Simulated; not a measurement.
# ScF3 (Pm-3m):H_i (+1), local modes and isotope shifts

Which modes are local to H_i in ScF3 (Pm-3m), and how do they shift with mass?

Main program and level: unnamed code; plane-wave PAW DFT, LDA; finite-displacement force constants among the atoms nearest to a defect, the others at rest.

### Step 1. Starting point

The cell holds 49 atoms: 12 Sc, 36 F and 1 H. Cell: a = 8.884 Å, b = 8.884 Å, c = 11.238 Å, α = 71.6°, β = 71.6°, γ = 66.4°. It derives from ScF3 (space group Pm-3m). Nearest the centre at fractional (0.500, 0.250, 0.500): F14 at 1.00 Å, Sc28 at 1.17 Å, H49 at 1.51 Å, F46 at 2.05 Å, F34 at 2.18 Å, F36 at 2.19 Å, F43 at 2.32 Å, Sc5 at 2.99 Å. The cell carries charge +1.

The cell's shortest repeat is 8.9 Å.

### Step 2. Vibrational modes, charge +1

Forces under small displacements give the force constants. A mode that lives on the defect needs only the atoms around it, at up to six displacements each.

The 5 atoms nearest to the defect's light atom are displaced in turn, the others stay at rest.

phon.qp1/input.yaml

```yaml
crystal:
  lattice:
    - [-2.80940476, 4.86603183, 6.88161697]
    - [5.61880952, 5.0e-08, 6.881617]
    - [5.61880952, 9.73206357, -7.0e-08]
  atoms:
    - { symbol: Sc, position: [-0.00457480412, 0.00145347679, 0.00052867017] }
    - { symbol: Sc, position: [0.00028627294, 0.33646316679, 0.16303712032] }
    - { symbol: Sc, position: [0.00493538742, 0.66417880357, 0.33292953313] }
    - { symbol: Sc, position: [0.49670071418, 0.16617928506, 0.08525609449] }
    - { symbol: Sc, position: [0.50029898931, 0.50078837655, 0.24949975803] }
    - { symbol: Sc, position: [0.50837689329, 0.82957060961, 0.41656590033] }
    - { symbol: F, position: [-0.00553785336, 0.16791855011, 0.08498793588] }
    - { symbol: F, position: [0.00130321206, 0.50162265042, 0.24824335294] }
    - { symbol: F, position: [0.00396536862, 0.83513174436, 0.41482761545] }
    - { symbol: F, position: [0.49898155816, 0.32953231762, 0.17313243278] }
    - { symbol: F, position: [0.50114291613, 0.65912698593, 0.34071240418] }
    - { symbol: F, position: [0.49603401515, 0.99977099789, 0.00152825365] }
    - { symbol: F, position: [0.49569080197, -0.00228099842, 0.2520056436] }
    - { symbol: F, position: [0.54908527902, 0.31036059742, 0.41514479406] }
    - { symbol: F, position: [0.47517108575, 0.67247450594, 0.09202433971] }
    - { symbol: F, position: [0.9894004333, 0.17183554189, 0.33454445448] }
    - { symbol: F, position: [1.00607995805, 0.49980515472, -0.00479281352] }
    - { symbol: F, position: [1.01823574083, 0.82642294597, 0.16372069893] }
    - { symbol: F, position: [0.24760086841, 0.24544526013, 0.13157978542] }
    - { symbol: F, position: [0.25445240403, 0.55932052365, 0.31684685371] }
    - { symbol: F, position: [0.25549329111, 0.91470418776, 0.46461033379] }
    - { symbol: F, position: [0.74594035358, 0.08301779099, 0.0446148382] }
    - { symbol: F, position: [0.74855597927, 0.42529285532, 0.20376558934] }
    - { symbol: F, position: [0.75484117336, 0.76027129864, 0.36923868925] }
    - { symbol: Sc, position: [0.01305928446, -0.00263269233, 0.49634299898] }
    - { symbol: Sc, position: [-0.02354588882, 0.34096528048, 0.67019679712] }
    - { symbol: Sc, position: [-0.01268437414, 0.67345591835, 0.83216172587] }
    - { symbol: Sc, position: [0.46879418243, 0.16443425077, 0.60060985454] }
    - { symbol: Sc, position: [0.48303419175, 0.50517217839, 0.75387139774] }
    - { symbol: Sc, position: [0.49152770194, 0.83122164795, 0.92330407748] }
    - { symbol: F, position: [-0.01046037805, 0.1692784206, 0.58372598557] }
    - { symbol: F, position: [-0.0136297856, 0.50698114551, 0.74792345439] }
    - { symbol: F, position: [-0.00740432112, 0.83765511182, 0.91489915421] }
    - { symbol: F, position: [0.48502460225, 0.33564263366, 0.66629839368] }
    - { symbol: F, position: [0.48700597271, 0.66812098197, 0.83802911411] }
    - { symbol: F, position: [0.49860788875, 1.00447938569, 0.50117771933] }
    - { symbol: F, position: [0.512698904, -0.00784930731, 0.75047678918] }
    - { symbol: F, position: [0.48123981245, 0.3380344723, 0.92037885731] }
    - { symbol: F, position: [0.50621955543, 0.66675298846, 0.58474200362] }
    - { symbol: F, position: [0.99314144818, 0.1708703239, 0.83383885001] }
    - { symbol: F, position: [0.97929699586, 0.50543533569, 0.50280522694] }
    - { symbol: F, position: [0.96623, 0.84904271329, 0.66670669457] }
    - { symbol: F, position: [0.23192463927, 0.25753713086, 0.61975442542] }
    - { symbol: F, position: [0.23651903689, 0.59755992951, 0.77688225306] }
    - { symbol: F, position: [0.24526592113, 0.93037804265, 0.94772838742] }
    - { symbol: F, position: [0.7433469376, 0.11194737546, 0.51640008436] }
    - { symbol: F, position: [0.7317493224, 0.40917219386, 0.71498112424] }
    - { symbol: F, position: [0.73954055751, 0.73907794521, 0.88752406297] }
    - { symbol: H, position: [0.68575112544, 0.21357420807, 0.44343810027] }
  host:
    repeats: [1, 1, 2]
    atoms:
      - { symbol: Sc, position: [0.0, 0.0, 0.0] }
      - { symbol: Sc, position: [0.0, 0.33333333, 0.33333333] }
      # ... 22 more atoms of the perfect host
total_charge: 1
basis:
  ecutwfc: 420
  xc_grid: 2
hamiltonian:
  xc: lda
kpoints:
  mp_grid: { grid: [1, 1, 1] }
scf:
  occupations: { method: fermi_dirac, width: 0.01 }
  max_iter: 60
output: {}
checkpoint:
  read: "../qp1.relax_smeared.run"
  write: "../phon.qp1.run"
  compress: false
  write_wavefunctions: false
  write_every: 100000
phonons:
  supercell: [1, 1, 1]
  displaced_sites: [13, 15, 27, 45, 48]
```

The run is started by

```
$ dft run input.yaml --threads 4 --pin off --max-ram 7536MiB --backend cpu --events-out ev --progress --plain --runs-dir out
```

Numbers of over 12 decimals in the logs are rounded to 6 here.

The log of the run:

```text
[... repeated set-up lines and file paths are left out, and long positions are rounded to six places ...]
Engine: dft, x86_64-unknown-linux-gnu
Pseudopotentials: kind: paw
Pseudopotential: Sc, paw, valence charge 11, recommended cutoff 420 eV (normal), Sc.paw
Pseudopotential: F, paw, valence charge 7, recommended cutoff 420 eV (normal), F.paw
Pseudopotential: H, paw, valence charge 1, recommended cutoff 420 eV (normal), H.paw
Functional definition: SPW92
  exchange = slater_x
  correlation = pw_c
Crystal: 49 atoms, lattice volume = 752.610 Å³
Basis set: ecut = 420 eV, 14745 PW (Γ), exchange–correlation on 120×120×160 points (8 copies of the dense FFT grid, shifted against one another)
Bands: 241, of which v1, the nominal top of the filled ones, is band 192 counted from 1 (191 counted from 0)
Symmetry: 1 space group operations
k-points: 1
Non-local potential: Sc, projectors of the file, l = 0: 3, l = 1: 2, l = 2: 3, l = 3: 1
Non-local potential: F, projectors of the file, l = 0: 2, l = 1: 2, l = 2: 1
Non-local potential: H, projectors of the file, l = 0: 2, l = 1: 1
PAW form: soft (Blöchl's): semilocal exchange-correlation on the pseudo side does not see the compensation charge
PAW frozen core: Sc, regenerated for the run's functional, and the local potential with it (the file was generated under x = pbe(κ = 0.804, μ = 0.219515), c = pbe(β = 0.066725))
PAW frozen core: F, regenerated for the run's functional, and the local potential with it (the file was generated under x = pbe(κ = 0.804, μ = 0.219515), c = pbe(β = 0.066725))
PAW one-centre angular grid: Sc, 590 points (default); XC on 64 Gauss nodes
PAW one-centre angular grid: F, 110 points (default); XC on 64 Gauss nodes
PAW one-centre angular grid: H, 110 points (default); XC on 64 Gauss nodes
Initial density: read from a saved state, or passed on in memory by an earlier SCF of this step, an earlier step, the calling program or the single point that the run made first
Stability of the state it starts from, as read at its close in the unpolarized treatment: not read negative (Ritz values of 1 − χ₀K, real part plus size of imaginary part, from 1.1 to 1.6, by its mixing steps under no symmetry)
Initial wavefunctions: those read from a saved state, or passed on in memory by an earlier step or the calling program
Functional: x = slater, c = lda
iter 1 solved again at ethr=5.63e-12 eV; its pass at ethr=3.10e-3 eV (dr2=2.16e-8 eV) is discarded
SCF iter   1: F=—  HF=-53752.118397 eV  |F-HF|=—  |Δ(HF+E_count)|=         —  Δρ=2.03e-6  dr2=2.15e-8  ethr=5.63e-12  ⟨swp⟩=3.0  Hψ=682  notcnv=0
preconditioner: auto → Resta (q_TF=auto, 2.439 Å⁻¹)  ε∞=3.2  [insulator: Δε(μ)=6.311 eV  Ē_g=17.261 eV  σ=0.010 eV  W_gap=1.00  n_scr=198 (ndim 8)  ℏωp=25.7 eV  f_vac=0.282  D(μ)=0.00/eV (n_scr^D=0)  ε∞_Penn≈3.2]
SCF iter   2: F=—  HF=-53752.118397 eV  |F-HF|=—  |Δ(HF+E_count)|=   2.92e-9  Δρ=6.29e-7  dr2=3.68e-9  ethr=5.59e-12  ⟨swp⟩=2.0  Hψ=358  notcnv=0
SCF iter   3: F=—  HF=-53752.118397 eV  |F-HF|=—  |Δ(HF+E_count)|=  4.29e-10  Δρ=3.19e-7  dr2=1.61e-9  ethr=1.00e-12  ⟨swp⟩=2.0  Hψ=365  notcnv=0
SCF iter   4: F=—  HF=-53752.118397 eV  |F-HF|=—  |Δ(HF+E_count)|=  8.08e-10  Δρ=3.64e-7  dr2=7.79e-10  ethr=1.00e-12  ⟨swp⟩=2.0  Hψ=322  notcnv=0
SCF iter   5: F=-53752.118397 eV  HF=-53752.118397 eV  |F-HF|=1.46e-11  |Δ(HF+E_count)|=    0.00e0  Δρ=7.98e-8  dr2=4.80e-11  ethr=1.00e-12  ⟨swp⟩=4.0  Hψ=869  notcnv=0
SCF 1 converged in 5 iterations: F = -53752.118397 eV  dr2 = 4.80e-11
[...]
SCF 2 converged in 10 iterations: F = -53752.118326 eV  dr2 = 7.69e-13
[...]
SCF 3 converged in 4 iterations: F = -53752.118328 eV  dr2 = 5.74e-12
[...]
SCF 4 converged in 10 iterations: F = -53752.118328 eV  dr2 = 9.30e-13
[...]
SCF 5 converged in 4 iterations: F = -53752.118330 eV  dr2 = 5.75e-12
[...]
SCF 6 converged in 10 iterations: F = -53752.118334 eV  dr2 = 1.09e-12
[...]
SCF 7 converged in 5 iterations: F = -53752.118328 eV  dr2 = 1.91e-12
[...]
SCF 8 converged in 9 iterations: F = -53752.118381 eV  dr2 = 1.46e-12
[...]
SCF 9 converged in 6 iterations: F = -53752.118380 eV  dr2 = 1.00e-12
[...]
SCF 10 converged in 9 iterations: F = -53752.118354 eV  dr2 = 2.47e-12
[...]
SCF 11 converged in 5 iterations: F = -53752.118348 eV  dr2 = 2.18e-12
[...]
SCF 12 converged in 8 iterations: F = -53752.118377 eV  dr2 = 3.37e-12
[...]
SCF 13 converged in 5 iterations: F = -53752.118381 eV  dr2 = 4.90e-12
[...]
SCF 14 converged in 9 iterations: F = -53752.118382 eV  dr2 = 2.05e-12
[...]
SCF 27 converged in 4 iterations: F = -53752.118390 eV  dr2 = 2.91e-12
[...]
SCF 28 converged in 9 iterations: F = -53752.118362 eV  dr2 = 1.75e-12
[...]
SCF 29 converged in 5 iterations: F = -53752.118356 eV  dr2 = 1.16e-12
[...]
SCF 30 converged in 9 iterations: F = -53752.118372 eV  dr2 = 3.81e-12
[...]
SCF 31 converged in 4 iterations: F = -53752.118378 eV  dr2 = 4.60e-12
SCF converged after 5 iterations
Free energy (F): -53752.118397 eV
Harris-Foulkes:  -53752.118397 eV  (|F-HF|=1.46e-11)
Internal energy: -53752.118397 eV  (E = F + TS)
E sigma→0 (E₀):  -53752.118397 eV
Fermi energy:    2.783158 eV
--- Per-component energies (eV) ---
  E_band       = -4681.865239
  E_kinetic    = 10542.269957
  E_local      = -40049.645974  (includes V_loc(G=0)·N_el)
  E_nonlocal   = 3691.978144
  E_hartree    = 15054.299687
  E_xc         = -4056.345548
  E_vxc        = -5191.993273  (∫ρ·V_xc dr)
  E_paw        = -17650.031632  (= ΣΔE_a)
  E_vpaw       = -3783.145544  (= ΣTr[D̂ρ^β])
  E_aug_tail   = 0.072393  (compensation charges beyond the density's cutoff)
  E_ewald      = -21292.451558
  E_core_change = 7.736135  (= ΣΔE_core)
  E_smearing   = -0.000000  (= −TS)
  E_closure    = 0.000000  (closes the sum)
  E_deformation_potential = 10.973350  (in the stress; not in F)
  Σ components = -53752.118397   (vs F -53752.118397, Δ=0.00e0)
--- Forces (eV/Å), atoms counted from 1 ---
  atom   1  Sc    -0.00011065     0.00028962     0.00020884
  atom   2  Sc     0.00021201    -0.00057135     0.00044106
  [... 2 atoms left out ...]
  atom   5  Sc    -0.00021045     0.00006873    -0.00033063
  [... 8 atoms left out ...]
  atom  14  F      0.00023251     0.00139322    -0.00083458
  [... 5 atoms left out ...]
  atom  20  F      0.00095539     0.00000239    -0.00074938
  [... 7 atoms left out ...]
  atom  28  Sc    -0.00039385    -0.00031087     0.00134262
  [... 5 atoms left out ...]
  atom  34  F     -0.00037786    -0.00004418     0.00012450
  [... 1 atom left out ...]
  atom  36  F     -0.00032841     0.00033002     0.00054834
  atom  37  F      0.00035898    -0.00041760    -0.00021618
  [... 5 atoms left out ...]
  atom  43  F     -0.00100454     0.00047871     0.00061904
  [... 2 atoms left out ...]
  atom  46  F      0.00081155     0.00107750    -0.00164862
  [... 2 atoms left out ...]
  atom  49  H     -0.00014017    -0.00356752     0.00185598
  max |Σ_I F_I| component: 5.68e-7 eV/Å
--- Band table (eV) ---
  k-point 0: bands = ["-46.0800", "-45.6746", "-45.6656", "-45.5243", [... 233 left out ...] "8.8156", "8.9552", "9.0488", "9.0708"]
--- Phonons: 30 displaced members + reference (amplitude 0.0025 Å, Σ member SCF iterations 207) ---
  symmetry images taken by strict's conditions (phonons.symmetry_images: auto; settled by no image being taken that strict refuses)
  force constants formed among 5 of 49 sites (F 13, F 15, Sc 27, F 45, H 48); the other 44 at rest. The modes move the named sites alone.
  the frequencies, the zero-point energy and the sums are of the block with the acoustic sum rule laid on its rows. Row sums over every site: 1.2e-4 eV/Å² at the most
  transpose residual: 2.8e-4 eV/Å²
  largest component of a force at the reference: 3.6e-3 eV/Å on a named site, 1.4e-3 eV/Å on a site at rest
  frequencies among the named sites at Γ of the cell (cm⁻¹): 120.78 138.77 149.45 167.64 179.79 254.33 328.98 339.33 362.24 380.80 494.37 612.30 950.97 1250.24 1902.00
  unstable modes among the named sites: 0
  frequencies as built, with no sum rule (cm⁻¹): 120.78 138.77 149.45 167.64 179.79 254.33 328.97 339.33 362.24 380.80 494.37 612.30 950.96 1250.23 1902.00
  zero-point energy: 0.473123 eV/cell   skipped modes (ω ≤ 0): 0
  not written: the harmonic force-constant file, the file of eigenvectors (these modes' are written with the force constants), the density of states and the dispersion, which are of every site
```

Run time: 53 s. Hardware: 4 threads of Intel Xeon 6975P-C (Granite Rapids), shared host; peak memory 0.97 GiB.

The column dr2 measures how far the density is from self-consistency, as an energy; F and HF (Harris–Foulkes) agree once it is small.

Frequencies (cm⁻¹): 121, 139, 149, 168, 180, 254, 329, 339, 362, 381, 494, 612, 951, 1250, 1902.

The highest modes, neighbours within 0.3 cm⁻¹ together, with the atoms that hold the largest share of the mass-weighted motion:

| mode (cm⁻¹) | modes | mostly on | share |
| --- | --- | --- | --- |
| 1902 | 1 | H49 | 0.95 |
| 1250 | 1 | H49 | 0.97 |
| 951 | 1 | H49 | 0.95 |
| 612 | 1 | 2 F atoms | 0.96 |
| 494 | 1 | F16 | 0.97 |
| 381 | 1 | Sc28 | 0.74 |
| 362 | 1 | Sc28 | 0.99 |
| 339 | 1 | Sc28 | 0.90 |
| 329 | 1 | 2 F atoms | 0.90 |
| 254 | 1 | 3 F atoms | 0.71 |
| 180 | 1 | 3 F atoms | 0.99 |
| 168 | 1 | F16 | 0.92 |

Displacements in the mode at 1902 cm⁻¹, the longest set to 1:

| atom | x | y | z |
| --- | --- | --- | --- |
| H49 | 0.00 | 0.82 | -0.57 |
| F46 | 0.01 | -0.05 | 0.02 |

The same force constants with one atom's mass changed (harmonic; one of equivalent atoms and modes; a selection: the three modes with most weight on each atom were tried, and rows pass where the shift fits the atom's share). 0.113 u is the muon, whose zero-point motion makes the harmonic value poor.

| atom | mass (u) | new mass (u) | mode (cm⁻¹) | with the new mass (cm⁻¹) | old over new |
| --- | --- | --- | --- | --- | --- |
| H49 | 1.008 | 0.113 | 1902 | 5548 | 0.343 |
| H49 | 1.008 | 0.113 | 1250 | 3677 | 0.340 |
| H49 | 1.008 | 0.113 | 951 | 2779 | 0.342 |
| H49 | 1.008 | 2.014 | 1902 | 1381 | 1.377 |
| H49 | 1.008 | 2.014 | 1250 | 900 | 1.389 |
| H49 | 1.008 | 2.014 | 951 | 688 | 1.382 |
| H49 | 1.008 | 3.016 | 1902 | 1160 | 1.640 |
| H49 | 1.008 | 3.016 | 1250 | 751 | 1.665 |
| H49 | 1.008 | 3.016 | 951 | 576 | 1.652 |

### Step 3. Results

| Property | Result |
| --- | --- |
| atoms displaced | 5 |
| highest modes | 1902, 1250, 951, 612 cm⁻¹ |
| highest mode lies on | H49, share 0.95 |

**Reading.** The highest mode among the displaced atoms lies at 1902 cm⁻¹, with a share of 0.95 on H49. More than 3 % above the host's highest zone-centre mode (690 cm⁻¹, from a linear-response run of the host's unit cell, which may be at another functional or a lower cutoff, so it is good to some per cent) lie 1902 cm⁻¹ (H49), 1250 cm⁻¹ (H49), 951 cm⁻¹ (H49). A mode above the host's spectrum can't spread into the crystal, and holding atoms can only lower the highest mode, so that one is local unless the host has higher modes off the zone centre. In the relaxed cell the nearest neighbours of H49 are F46 at 1.08 Å, F14 at 1.25 Å and Sc28 at 2.25 Å. Deuterium moves the 1902 cm⁻¹ mode to 1381 cm⁻¹, a ratio of 1.377 against √2 = 1.414 for a hydrogen on a fixed wall. These values are harmonic: anharmonicity lowers a free stretch of hydrogen by some per cent, and for hydrogen in a short hydrogen bond or a bridge it is much larger. Limits: harmonic modes at zero temperature, the far atoms held, one cell of 49 atoms sampled at the zone centre, and LDA's own bond lengths, which move frequencies by a few per cent.

[Logs are printed without paths, hosts, clocks, repeated set-up lines and the standing remarks that a program may print on its own settings, such as how far it seeks lower states.]

[Hosts, paths, dates, database ids (printed as entryN), source tags and the programs' standing remarks are cut or masked in the printed files.]

[For some hosts the program warned that the k-mesh of the response run may be too coarse for force constants and the static dielectric constant; such warnings are not shown here.]
